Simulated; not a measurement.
# Molecular dynamics of bare MgSe nanocube (64 atoms)

How do the atoms of bare MgSe nanocube (64 atoms) move, and what local order do they keep?

Program: an electronic-structure code. Level of theory: Kohn-Sham DFT, PBE, PAW (set soft_2, large core), plane waves. Results are calculated unless marked as measured.

The database entry behind the starting cell differs from later determinations by our own check (0.1 to 0.3 % short, probably kX units), so it need not match the best structure at ambient conditions.

## 1. The structure

The cell holds 64 atoms: 32 Se and 32 Mg. Its edges and angles: a = 20.177 Å, b = 20.177 Å, c = 20.177 Å, α = 90.0°, β = 90.0°, γ = 90.0°. It derives from MgSe (rock-salt). Block of 4 x 4 x 4 atoms cut along {100} from rock-salt MgSe (a = 5.451 Å), 12 Å of vacuum; not relaxed, displaced by a Gaussian of 0.02 Å. Vacuum lies along a, b and c.

## 2. Dynamics started at 300 K

A Nosé–Hoover thermostat steers the temperature while disturbing the dynamics little. The time step is 2.0 fs.

Contents of input.yaml:

```yaml
crystal:
  lattice:
    - [20.1765, 0.0, 0.0]
    - [0.0, 20.1765, 0.0]
    - [0.0, 0.0, 20.1765]
  atoms:
    - { symbol: Se, position: [0.29715, 0.29847, 0.29788] }
    - { symbol: Se, position: [0.29693, 0.29935, 0.56831] }
    - { symbol: Mg, position: [0.29776, 0.29786, 0.43238] }
    - { symbol: Mg, position: [0.29801, 0.29642, 0.70105] }
    - { symbol: Se, position: [0.29688, 0.56718, 0.29881] }
    - { symbol: Mg, position: [0.29674, 0.43161, 0.297] }
    - { symbol: Se, position: [0.2981, 0.43282, 0.43225] }
    - { symbol: Se, position: [0.29772, 0.56773, 0.56811] }
    - { symbol: Mg, position: [0.29782, 0.4306, 0.5679] }
    - { symbol: Mg, position: [0.29897, 0.5675, 0.43333] }
    - { symbol: Se, position: [0.29773, 0.43336, 0.70166] }
    - { symbol: Mg, position: [0.29676, 0.56788, 0.70414] }
    - { symbol: Mg, position: [0.29694, 0.70319, 0.29719] }
    - { symbol: Se, position: [0.29745, 0.70422, 0.4335] }
    - { symbol: Mg, position: [0.29654, 0.70262, 0.56886] }
    - { symbol: Se, position: [0.2971, 0.70325, 0.70237] }
    - { symbol: Mg, position: [0.4313, 0.29701, 0.29745] }
    - { symbol: Se, position: [0.56857, 0.29687, 0.29976] }
    - { symbol: Mg, position: [0.43316, 0.29801, 0.56687] }
    - { symbol: Se, position: [0.5672, 0.29745, 0.56749] }
    - { symbol: Mg, position: [0.56869, 0.29653, 0.43142] }
    - { symbol: Se, position: [0.43254, 0.29675, 0.43173] }
    - { symbol: Mg, position: [0.56723, 0.29598, 0.70505] }
    - { symbol: Se, position: [0.43098, 0.297, 0.70242] }
    - { symbol: Mg, position: [0.43306, 0.56683, 0.29686] }
    - { symbol: Se, position: [0.5673, 0.56943, 0.29626] }
    - { symbol: Mg, position: [0.56786, 0.43329, 0.29686] }
    - { symbol: Se, position: [0.43244, 0.43313, 0.29596] }
    - { symbol: Mg, position: [0.43146, 0.43228, 0.431] }
    - { symbol: Se, position: [0.56774, 0.43113, 0.43202] }
    - { symbol: Mg, position: [0.4342, 0.56541, 0.56871] }
    - { symbol: Se, position: [0.56615, 0.56636, 0.56804] }
    - { symbol: Mg, position: [0.56704, 0.433, 0.56695] }
    - { symbol: Se, position: [0.43294, 0.43222, 0.566] }
    - { symbol: Mg, position: [0.56723, 0.56633, 0.43167] }
    - { symbol: Se, position: [0.43325, 0.56721, 0.43291] }
    - { symbol: Mg, position: [0.43101, 0.43308, 0.70239] }
    - { symbol: Se, position: [0.56721, 0.43368, 0.70148] }
    - { symbol: Mg, position: [0.56778, 0.56729, 0.70052] }
    - { symbol: Se, position: [0.43156, 0.56808, 0.70311] }
    - { symbol: Mg, position: [0.56921, 0.70301, 0.29664] }
    - { symbol: Se, position: [0.43121, 0.70189, 0.29946] }
    - { symbol: Mg, position: [0.43257, 0.70161, 0.43265] }
    - { symbol: Se, position: [0.56897, 0.70336, 0.43105] }
    - { symbol: Mg, position: [0.56701, 0.70307, 0.56691] }
    - { symbol: Se, position: [0.43264, 0.7031, 0.56876] }
    - { symbol: Mg, position: [0.43308, 0.70238, 0.70289] }
    - { symbol: Se, position: [0.56849, 0.70411, 0.70208] }
    - { symbol: Mg, position: [0.70183, 0.29681, 0.29623] }
    - { symbol: Mg, position: [0.70118, 0.29841, 0.56759] }
    - { symbol: Se, position: [0.70166, 0.29617, 0.43264] }
    - { symbol: Se, position: [0.70274, 0.29789, 0.7031] }
    - { symbol: Mg, position: [0.7041, 0.56596, 0.29707] }
    - { symbol: Se, position: [0.70254, 0.43244, 0.29572] }
    - { symbol: Mg, position: [0.7037, 0.43376, 0.43297] }
    - { symbol: Mg, position: [0.703, 0.56778, 0.56651] }
    - { symbol: Se, position: [0.70188, 0.43365, 0.56788] }
    - { symbol: Se, position: [0.70309, 0.56817, 0.43342] }
    - { symbol: Mg, position: [0.70107, 0.43229, 0.70338] }
    - { symbol: Se, position: [0.70281, 0.56787, 0.70367] }
    - { symbol: Se, position: [0.70195, 0.70324, 0.30039] }
    - { symbol: Mg, position: [0.70264, 0.70301, 0.43281] }
    - { symbol: Se, position: [0.70182, 0.70291, 0.5694] }
    - { symbol: Mg, position: [0.70226, 0.70235, 0.70204] }
kpoints:
  mp_grid: { grid: [1, 1, 1] }
hamiltonian:
  xc: pbe
  pseudopotentials: { kind: paw, core: large }
scf:
  occupations: { method: fermi_dirac, width: 0.025 }
output:
  forces: true
md:
  timestep: 2.0
  n_steps: 65
  ensemble: nvt_nose_hoover
  temperature: 300
  initial_velocities: maxwell_boltzmann
  seed: 5248
```

The run is started by

```
dft run input.yaml --threads 8 --pin off --max-ram 15872MiB --backend cpu --events-out ev --progress --plain --runs-dir out
```

Numbers of over 12 decimals in the logs are rounded to 6 here.

Output:

```text
Warning: md: disabling space-group detection — thermal motion breaks the input geometry's symmetry, so no spatial operation reduces the k-mesh or symmetrises the density; time reversal is kept, so that k and −k are solved as one point where they differ and the mesh holds both, and exact exchange and, on two spinor components, a DFT+U term hold to it where the run has them: [...]
Engine: dft, aarch64-unknown-linux-gnu
Pseudopotentials: kind: paw
Pseudopotential: Se, paw, valence charge 6, recommended cutoff 420 eV (normal), Se.paw#standard-large-core
Pseudopotential: Mg, paw, valence charge 10, recommended cutoff 420 eV (normal), Mg.paw
Functional definition: PBE
  parameter kappa = 0.804
  parameter beta = 0.066725
  exchange = pbe_x(kappa = kappa, mu = beta*pi^2/3)
  correlation = pbe_c(beta = beta)
Crystal: 64 atoms, lattice volume = 8213.675 Å³
Basis set: ecut = 420 eV, 160467 PW (Γ), exchange–correlation on 270×270×270 points (8 copies of the dense FFT grid, shifted against one another)
Bands: 320, of which v1, the nominal top of the filled ones, is band 256 counted from 1 (255 counted from 0)
Symmetry: 1 space group operations
k-points: 1
Non-local potential: Se, projectors of the file, l = 0: 2, l = 1: 2, l = 2: 2
Non-local potential: Mg, projectors of the file, l = 0: 3, l = 1: 2, l = 2: 1
PAW form: soft (Blöchl's): semilocal exchange-correlation on the pseudo side does not see the compensation charge
PAW one-centre angular grid: Se, 110 points (default); XC on 64 Gauss nodes
PAW one-centre angular grid: Mg, 110 points (default); XC on 64 Gauss nodes
Initial density: superposition of atomic densities (neutral atoms: chi_scale 0, normalization atom)
Initial wavefunctions: pseudopotential atomic-orbital guess
Functional: x = pbe(κ = 0.804, μ = 0.219515), c = pbe(β = 0.066725)
SCF iter   1: F=—  HF=-144144.502860 eV  |F-HF|=—  |Δ(HF+E_count)|=         —  Δρ=1.68e-2  dr2=7.29e1  ethr=3.10e-3  ⟨swp⟩=9.0  Hψ=1572  notcnv=0  defer=38
preconditioner: auto → Resta (q_TF=auto, 1.718 Å⁻¹)  ε∞=1.5  [insulator: Δε(μ)=3.041 eV  Ē_g=9.285 eV  σ=0.025 eV  W_gap=1.00  n_scr=738 (ndim 8)  ℏωp=6.6 eV  f_vac=0.736  D(μ)=0.00/eV (n_scr^D=0)  ε∞_Penn≈1.5  vacuum switching on, ρ_ref=6.3e-3 e/Å³]
SCF iter   2: F=—  HF=-144121.671934 eV  |F-HF|=—  |Δ(HF+E_count)|=    2.28e1  Δρ=6.21e-3  dr2=7.15e0  ethr=3.10e-3  ⟨swp⟩=4.0  Hψ=558  notcnv=0  defer=60
SCF iter   3: F=—  HF=-144121.169664 eV  |F-HF|=—  |Δ(HF+E_count)|=   5.02e-1  Δρ=3.55e-3  dr2=3.49e0  ethr=1.40e-3  ⟨swp⟩=3.0  Hψ=435  notcnv=0  defer=60
SCF iter   4: F=—  HF=-144120.784839 eV  |F-HF|=—  |Δ(HF+E_count)|=   3.85e-1  Δρ=1.68e-3  dr2=6.62e-1  ethr=6.82e-4  ⟨swp⟩=5.0  Hψ=461  notcnv=0  defer=59
SCF iter   5: F=—  HF=-144120.738583 eV  |F-HF|=—  |Δ(HF+E_count)|=   4.63e-2  Δρ=4.82e-4  dr2=3.27e-2  ethr=1.29e-4  ⟨swp⟩=3.0  Hψ=364  notcnv=0  defer=59
SCF iter   6: F=—  HF=-144120.739953 eV  |F-HF|=—  |Δ(HF+E_count)|=   1.37e-3  Δρ=1.51e-4  dr2=4.26e-3  ethr=6.39e-6  ⟨swp⟩=3.0  Hψ=431  notcnv=0  defer=59
SCF iter   7: F=—  HF=-144120.741346 eV  |F-HF|=—  |Δ(HF+E_count)|=   1.39e-3  Δρ=5.47e-5  dr2=4.01e-4  ethr=8.32e-7  ⟨swp⟩=3.0  Hψ=362  notcnv=0  defer=59
SCF iter   8: F=—  HF=-144120.741569 eV  |F-HF|=—  |Δ(HF+E_count)|=   2.23e-4  Δρ=1.96e-5  dr2=1.23e-4  ethr=7.82e-8  ⟨swp⟩=3.0  Hψ=434  notcnv=0  defer=59
SCF iter   9: F=—  HF=-144120.741559 eV  |F-HF|=—  |Δ(HF+E_count)|=   9.58e-6  Δρ=6.64e-6  dr2=1.41e-5  ethr=2.40e-8  ⟨swp⟩=2.0  Hψ=361  notcnv=0  defer=59
SCF iter  10: F=—  HF=-144120.742704 eV  |F-HF|=—  |Δ(HF+E_count)|=   1.14e-3  Δρ=3.36e-6  dr2=2.28e-6  ethr=2.76e-9  ⟨swp⟩=3.0  Hψ=672  notcnv=0  defer=59
SCF iter  11: F=—  HF=-144120.742716 eV  |F-HF|=—  |Δ(HF+E_count)|=   1.16e-5  Δρ=1.97e-6  dr2=2.43e-7  ethr=4.45e-10  ⟨swp⟩=6.0  Hψ=477  notcnv=0  defer=53
SCF iter  12: F=-144120.742704 eV  HF=-144120.742704 eV  |F-HF|=2.82e-8  |Δ(HF+E_count)|=   1.13e-5  Δρ=5.93e-7  dr2=5.91e-8  ethr=1.25e-11  ⟨swp⟩=6.0  Hψ=1167  notcnv=0
SCF 1 converged in 12 iterations: F = -144120.742704 eV  dr2 = 5.91e-8
  greatest PAW one-centre occupation: 1.000 electrons in one spin orbital (limit 2), on the Mg atom at site 32 (counted from 0), in its partial waves of l = 0
md step     0: t =     0.00 fs  T =   300.0 K  F+E_penalty+E_count = -144120.74270416 eV  E_kin = 2.443014 eV  conserved = -144118.29969018 eV  (12 SCF iters)
[... from here on, the SCF cycles and remarks between the steps are left out ...]
md step     1: t =     2.00 fs  T =   295.3 K  F+E_penalty+E_count = -144120.70418735 eV  E_kin = 2.404573 eV  conserved = -144118.29961848 eV  (8 SCF iters)
md step     2: t =     4.00 fs  T =   295.3 K  F+E_penalty+E_count = -144120.70433134 eV  E_kin = 2.404770 eV  conserved = -144118.29959541 eV  (8 SCF iters)
md step     3: t =     6.00 fs  T =   300.1 K  F+E_penalty+E_count = -144120.74358774 eV  E_kin = 2.444059 eV  conserved = -144118.29961954 eV  (8 SCF iters)
md step     4: t =     8.00 fs  T =   309.7 K  F+E_penalty+E_count = -144120.82169048 eV  E_kin = 2.522146 eV  conserved = -144118.29968940 eV  (8 SCF iters)
md step     5: t =    10.00 fs  T =   323.9 K  F+E_penalty+E_count = -144120.93766737 eV  E_kin = 2.637993 eV  conserved = -144118.29980322 eV  (4 SCF iters)
md step     6: t =    12.00 fs  T =   342.6 K  F+E_penalty+E_count = -144121.08984952 eV  E_kin = 2.789826 eV  conserved = -144118.29995708 eV  (2 SCF iters)
md step     7: t =    14.00 fs  T =   365.3 K  F+E_penalty+E_count = -144121.27588016 eV  E_kin = 2.975117 eV  conserved = -144118.30015616 eV  (4 SCF iters)
md step     8: t =    16.00 fs  T =   391.8 K  F+E_penalty+E_count = -144121.49272283 eV  E_kin = 3.190589 eV  conserved = -144118.30040309 eV  (3 SCF iters)
md step     9: t =    18.00 fs  T =   421.5 K  F+E_penalty+E_count = -144121.73667791 eV  E_kin = 3.432226 eV  conserved = -144118.30069200 eV  (3 SCF iters)
md step    10: t =    20.00 fs  T =   453.8 K  F+E_penalty+E_count = -144122.00340724 eV  E_kin = 3.695270 eV  conserved = -144118.30102300 eV  (8 SCF iters)
md step    11: t =    22.00 fs  T =   488.0 K  F+E_penalty+E_count = -144122.28797944 eV  E_kin = 3.974270 eV  conserved = -144118.30139006 eV  (4 SCF iters)
md step    12: t =    24.00 fs  T =   523.5 K  F+E_penalty+E_count = -144122.58494321 eV  E_kin = 4.263150 eV  conserved = -144118.30178388 eV  (3 SCF iters)
md step    13: t =    26.00 fs  T =   559.4 K  F+E_penalty+E_count = -144122.88843619 eV  E_kin = 4.555320 eV  conserved = -144118.30220006 eV  (3 SCF iters)
md step    14: t =    28.00 fs  T =   594.8 K  F+E_penalty+E_count = -144123.19233768 eV  E_kin = 4.843853 eV  conserved = -144118.30262871 eV  (3 SCF iters)
md step    15: t =    30.00 fs  T =   628.9 K  F+E_penalty+E_count = -144123.49047023 eV  E_kin = 5.121724 eV  conserved = -144118.30305147 eV  (3 SCF iters)
md step    16: t =    32.00 fs  T =   660.9 K  F+E_penalty+E_count = -144123.77684526 eV  E_kin = 5.382086 eV  conserved = -144118.30344988 eV  (3 SCF iters)
md step    17: t =    34.00 fs  T =   690.0 K  F+E_penalty+E_count = -144124.04593928 eV  E_kin = 5.618604 eV  conserved = -144118.30380749 eV  (3 SCF iters)
md step    18: t =    36.00 fs  T =   715.4 K  F+E_penalty+E_count = -144124.29297928 eV  E_kin = 5.825805 eV  conserved = -144118.30410081 eV  (3 SCF iters)
md step    19: t =    38.00 fs  T =   736.7 K  F+E_penalty+E_count = -144124.51420472 eV  E_kin = 5.999396 eV  conserved = -144118.30431494 eV  (3 SCF iters)
md step    20: t =    40.00 fs  T =   753.6 K  F+E_penalty+E_count = -144124.70706615 eV  E_kin = 6.136506 eV  conserved = -144118.30446121 eV  (8 SCF iters)
md step    21: t =    42.00 fs  T =   765.8 K  F+E_penalty+E_count = -144124.87032251 eV  E_kin = 6.235877 eV  conserved = -144118.30454124 eV  (4 SCF iters)
md step    22: t =    44.00 fs  T =   773.4 K  F+E_penalty+E_count = -144125.00400769 eV  E_kin = 6.297860 eV  conserved = -144118.30455526 eV  (4 SCF iters)
md step    23: t =    46.00 fs  T =   776.6 K  F+E_penalty+E_count = -144125.10925621 eV  E_kin = 6.324236 eV  conserved = -144118.30452538 eV  (3 SCF iters)
[...]
md step    58: t =   116.00 fs  T =   363.8 K  F+E_penalty+E_count = -144123.71377674 eV  E_kin = 2.962935 eV  conserved = -144118.30451209 eV  (3 SCF iters)
md step    59: t =   118.00 fs  T =   340.5 K  F+E_penalty+E_count = -144123.55167208 eV  E_kin = 2.772670 eV  conserved = -144118.30400550 eV  (2 SCF iters)
md step    60: t =   120.00 fs  T =   318.5 K  F+E_penalty+E_count = -144123.39879499 eV  E_kin = 2.593951 eV  conserved = -144118.30351962 eV  (8 SCF iters)
md step    61: t =   122.00 fs  T =   299.0 K  F+E_penalty+E_count = -144123.26299626 eV  E_kin = 2.434494 eV  conserved = -144118.30308445 eV  (3 SCF iters)
md step    62: t =   124.00 fs  T =   282.6 K  F+E_penalty+E_count = -144123.15131063 eV  E_kin = 2.301112 eV  conserved = -144118.30271872 eV  (3 SCF iters)
md step    63: t =   126.00 fs  T =   270.1 K  F+E_penalty+E_count = -144123.06959823 eV  E_kin = 2.199372 eV  conserved = -144118.30243967 eV  (3 SCF iters)
md step    64: t =   128.00 fs  T =   262.0 K  F+E_penalty+E_count = -144123.02229060 eV  E_kin = 2.133364 eV  conserved = -144118.30225897 eV  (2 SCF iters)
md step    65: t =   130.00 fs  T =   258.6 K  F+E_penalty+E_count = -144123.01224733 eV  E_kin = 2.105589 eV  conserved = -144118.30217983 eV  (8 SCF iters)
SCF converged after 8 iterations
Free energy (F): -144123.012247 eV
Harris-Foulkes:  -144123.012247 eV  (|F-HF|=1.37e-9)
Internal energy: -144123.012247 eV  (E = F + TS)
E sigma→0 (E₀):  -144123.012247 eV
Fermi energy:    -2.480396 eV
--- Per-component energies (eV) ---
  E_band       = -15770.859690
  E_kinetic    = 5674.240750
  E_local      = -256971.491554  (includes V_loc(G=0)·N_el)
  E_nonlocal   = 4746.033045
  E_hartree    = 117901.430368
  E_xc         = -7043.975224
  E_vxc        = -3834.550660  (∫ρ·V_xc dr)
  E_paw        = -79902.615124  (= ΣΔE_a)
  E_vpaw       = -1187.947494  (= ΣTr[D̂ρ^β])
  E_aug_tail   = -0.000067  (compensation charges beyond the density's cutoff)
  E_ewald      = 71473.365559
  E_smearing   = -0.000000  (= −TS)
  E_closure    = -0.000000  (closes the sum)
  Σ components = -144123.012247   (vs F -144123.012247, Δ=0.00e0)
--- Forces (eV/Å), atoms counted from 1 ---
  atom   1  Se     0.12256004     0.04279624     0.24189454
  atom   2  Se     0.21707735     0.39739683     1.80617473
  atom   3  Mg     0.14884658     0.31930011    -0.47418151
  atom   4  Mg     0.46677973     0.23063912    -0.47377044
  atom   5  Se     0.26445132     1.44329901     0.13781907
  atom   6  Mg     0.31482501    -0.31139123    -0.05499058
  atom   7  Se     0.06117691    -1.03569017    -1.19022665
  atom   8  Se     0.21265967     1.36220054     1.07463807
  atom   9  Mg     0.42854645    -0.75298597     0.92194038
  atom  10  Mg     0.27605935     0.60757238    -0.26536405
  atom  11  Se     0.43211723    -1.54134932    -0.14928704
  atom  12  Mg     0.46089737     0.44683530    -0.51787928
  atom  13  Mg     0.62884850    -0.29555432     0.28092719
  atom  14  Se     0.27317572    -0.00439921    -1.02261310
[...]
atom  63  Se    -0.30723642    -0.08843201     1.59908327
  atom  64  Mg    -0.03655982    -0.09858741     0.20759138
  max |Σ_I F_I| component: 6.55e-5 eV/Å
--- MD trajectory: 65 steps, t = 0.0 → 130.0 fs ---
  final state: T = 258.6 K   F+E_penalty+E_count = -144123.01224733 eV   E_kin = 2.105589 eV
  conserved energy: peak-to-peak 6.678e-3 eV (1.043e-4 eV/atom) over 130.0 fs
```

It took 17 min on 8 threads of Arm Neoverse V2, shared host; peak memory 7.6 GiB.

In the SCF lines HF is the Harris–Foulkes energy and dr2 the Hartree energy of the density residual, in eV; the loop may stop once dr2 is under the threshold and the program's other checks hold. Hψ counts applications of the Hamiltonian.

The program notes that potentials were chosen by core size and it switched symmetry off.

The trajectory, sampled:

```csv
time (fs),T (K),potential (meV/atom),conserved (meV/atom)
0.0,300,0.0,0.00
8.0,310,-1.2,0.00
18.0,421,-15.5,-0.02
26.0,559,-33.5,-0.04
34.0,690,-51.6,-0.06
44.0,773,-66.6,-0.08
52.0,764,-70.8,-0.07
60.0,712,-70.0,-0.08
70.0,615,-63.7,-0.07
78.0,539,-57.3,-0.05
86.0,500,-54.9,-0.05
96.0,500,-58.0,-0.08
104.0,481,-58.0,-0.10
112.0,411,-51.4,-0.09
122.0,299,-39.4,-0.05
130.0,259,-35.5,-0.04
```

Mean square displacement from the first frame to the last: Se 0.13 Å², Mg 0.16 Å².

Mean square displacement against time lag:

```csv
time lag (fs),Mg (Å²),Se (Å²)
2.0,2.6e-4,5.2e-5
4.0,0.00103,2.1e-4
6.0,0.00233,4.7e-4
10.0,0.00653,0.00132
14.0,0.0128,0.00261
18.0,0.0211,0.00434
20.0,0.0260,0.00537
22.0,0.0313,0.00652
26.0,0.0430,0.00913
28.0,0.0494,0.0106
30.0,0.0561,0.0122
36.0,0.0775,0.0175
38.0,0.0849,0.0195
42.0,0.0998,0.0237
44.0,0.107,0.0260
46.0,0.115,0.0283
50.0,0.129,0.0331
52.0,0.136,0.0357
58.0,0.155,0.0437
60.0,0.161,0.0464
62.0,0.166,0.0492
66.0,0.176,0.0549
```

Over the second half of 130 fs the temperature averages 461 K, falling from about 587 to 299 K (means over the first and last quarter of that half). The conserved energy stays within 0.10 meV/atom, peak to peak. From first frame to last Mg has the largest mean square displacement, 0.16 Å² at the end; the farthest move is 0.99 Å. The mean temperature of 461 K lies well off the 300 K of the input, so the thermostat hasn't yet brought the run to equilibrium. The run spans 0.13 ps, too short for its means to be equilibrium values.

## 3. Distances and neighbours late in the run

The g(r) is a mean over the second half; what follows it is taken at the last frame.

Mean of 18 frames; normalised to the volume that the atoms fill. Pair distribution functions g(r), in bins of 0.2 Å:

```csv
r (Å),total,Mg-Mg,Mg-Se,Se-Se
2.30,0.06,0.00,0.11,0.00
2.50,1.27,0.00,2.54,0.00
2.70,2.29,0.16,4.50,0.00
2.90,1.06,0.67,1.79,0.00
3.10,0.38,1.17,0.17,0.00
3.30,0.35,1.12,0.00,0.27
3.50,0.36,0.94,0.00,0.48
3.70,0.69,1.72,0.03,0.99
3.90,0.90,1.47,0.07,2.00
4.10,0.52,0.53,0.02,1.52
4.30,0.26,0.12,0.12,0.67
4.50,0.38,0.00,0.57,0.37
4.70,0.51,0.01,1.01,0.02
4.90,0.27,0.22,0.41,0.01
5.10,0.25,0.51,0.13,0.21
5.30,0.42,0.67,0.24,0.52
5.50,0.38,0.24,0.35,0.57
5.70,0.49,0.20,0.79,0.19
5.90,0.32,0.13,0.59,0.00
6.10,0.34,0.28,0.54,0.00
6.30,0.58,0.59,0.86,0.01
6.50,0.41,0.67,0.28,0.43
6.70,0.35,0.46,0.01,0.91
6.90,0.23,0.20,0.02,0.66
7.10,0.10,0.10,0.06,0.17
7.30,0.09,0.22,0.03,0.08
7.50,0.24,0.51,0.11,0.22
7.70,0.21,0.23,0.16,0.28
```

Bonds by pair of elements; cutoffs follow the first minimum of g(r), held within bounds set by covalent radii, and pairs that aren't listed don't count as bonded:

```csv
pair A-B,cutoff (Å),bonds,mean length (Å),spread (Å),shortest (Å),B about A,A about B
Mg-Se,3.43,144,2.72,0.157,2.42,4.5,4.5
```

How many atoms have how many bonded neighbours:

```csv
element,mean,3,4,5,6
Mg,4.5,4,12,12,4
Se,4.5,4,12,12,4
```

Bond angles, per cent of each kind in bins of 5°:

```csv
angle (°),Se-Mg-Se,Mg-Se-Mg
60–65,0.0,0.4
65–70,0.0,3.4
70–75,0.0,11.4
75–80,1.9,7.6
80–85,9.8,17.0
85–90,15.9,23.9
90–95,16.7,10.2
95–100,22.7,6.1
100–105,5.3,1.9
105–110,3.0,0.0
110–115,4.9,0.0
115–120,1.5,0.0
120–125,0.0,0.0
125–130,0.0,0.0
130–135,0.0,0.0
135–140,0.0,0.4
140–145,0.0,0.4
145–150,0.0,1.1
150–155,0.0,3.8
155–160,2.3,4.2
160–165,6.4,3.0
165–170,8.0,1.9
170–175,1.5,3.4
```

Bond angles (no mean is given where the spread exceeds 20°):

```csv
angle,count,mean (°),spread (°)
Se-Mg-Se,264,-,-
Mg-Se-Mg,264,-,-
```

Bond length by coordination (bonds to H left out):

```csv
element,coordination,atoms,mean bond length (Å)
Mg,3,4,2.65
Mg,4,12,2.67
Mg,5,12,2.73
Mg,6,4,2.83
Se,3,4,2.61
Se,4,12,2.74
Se,5,12,2.72
Se,6,4,2.74
```

First main peaks of g(r), for some of the pairs, lie near 2.67 Å (Mg-Se) and 3.98 Å (Se-Se). Counting bonds as in the table, 38 % of Mg atoms have 4 and as many 5 and 38 % of Se atoms have 4 and as many 5 bonded neighbours. Bonds at Se atoms with 3 neighbours average 2.61 Å, against 2.74 Å at those with 6.

(Continued in part 2 of 2.)

[Logs are printed without paths, hosts, clocks, repeated set-up lines and the standing remarks that a program may print on its own settings, such as how far it seeks lower states.]

[Hosts, paths, dates, database ids (printed as entryN), source tags and the programs' standing remarks are cut or masked in the printed files.]
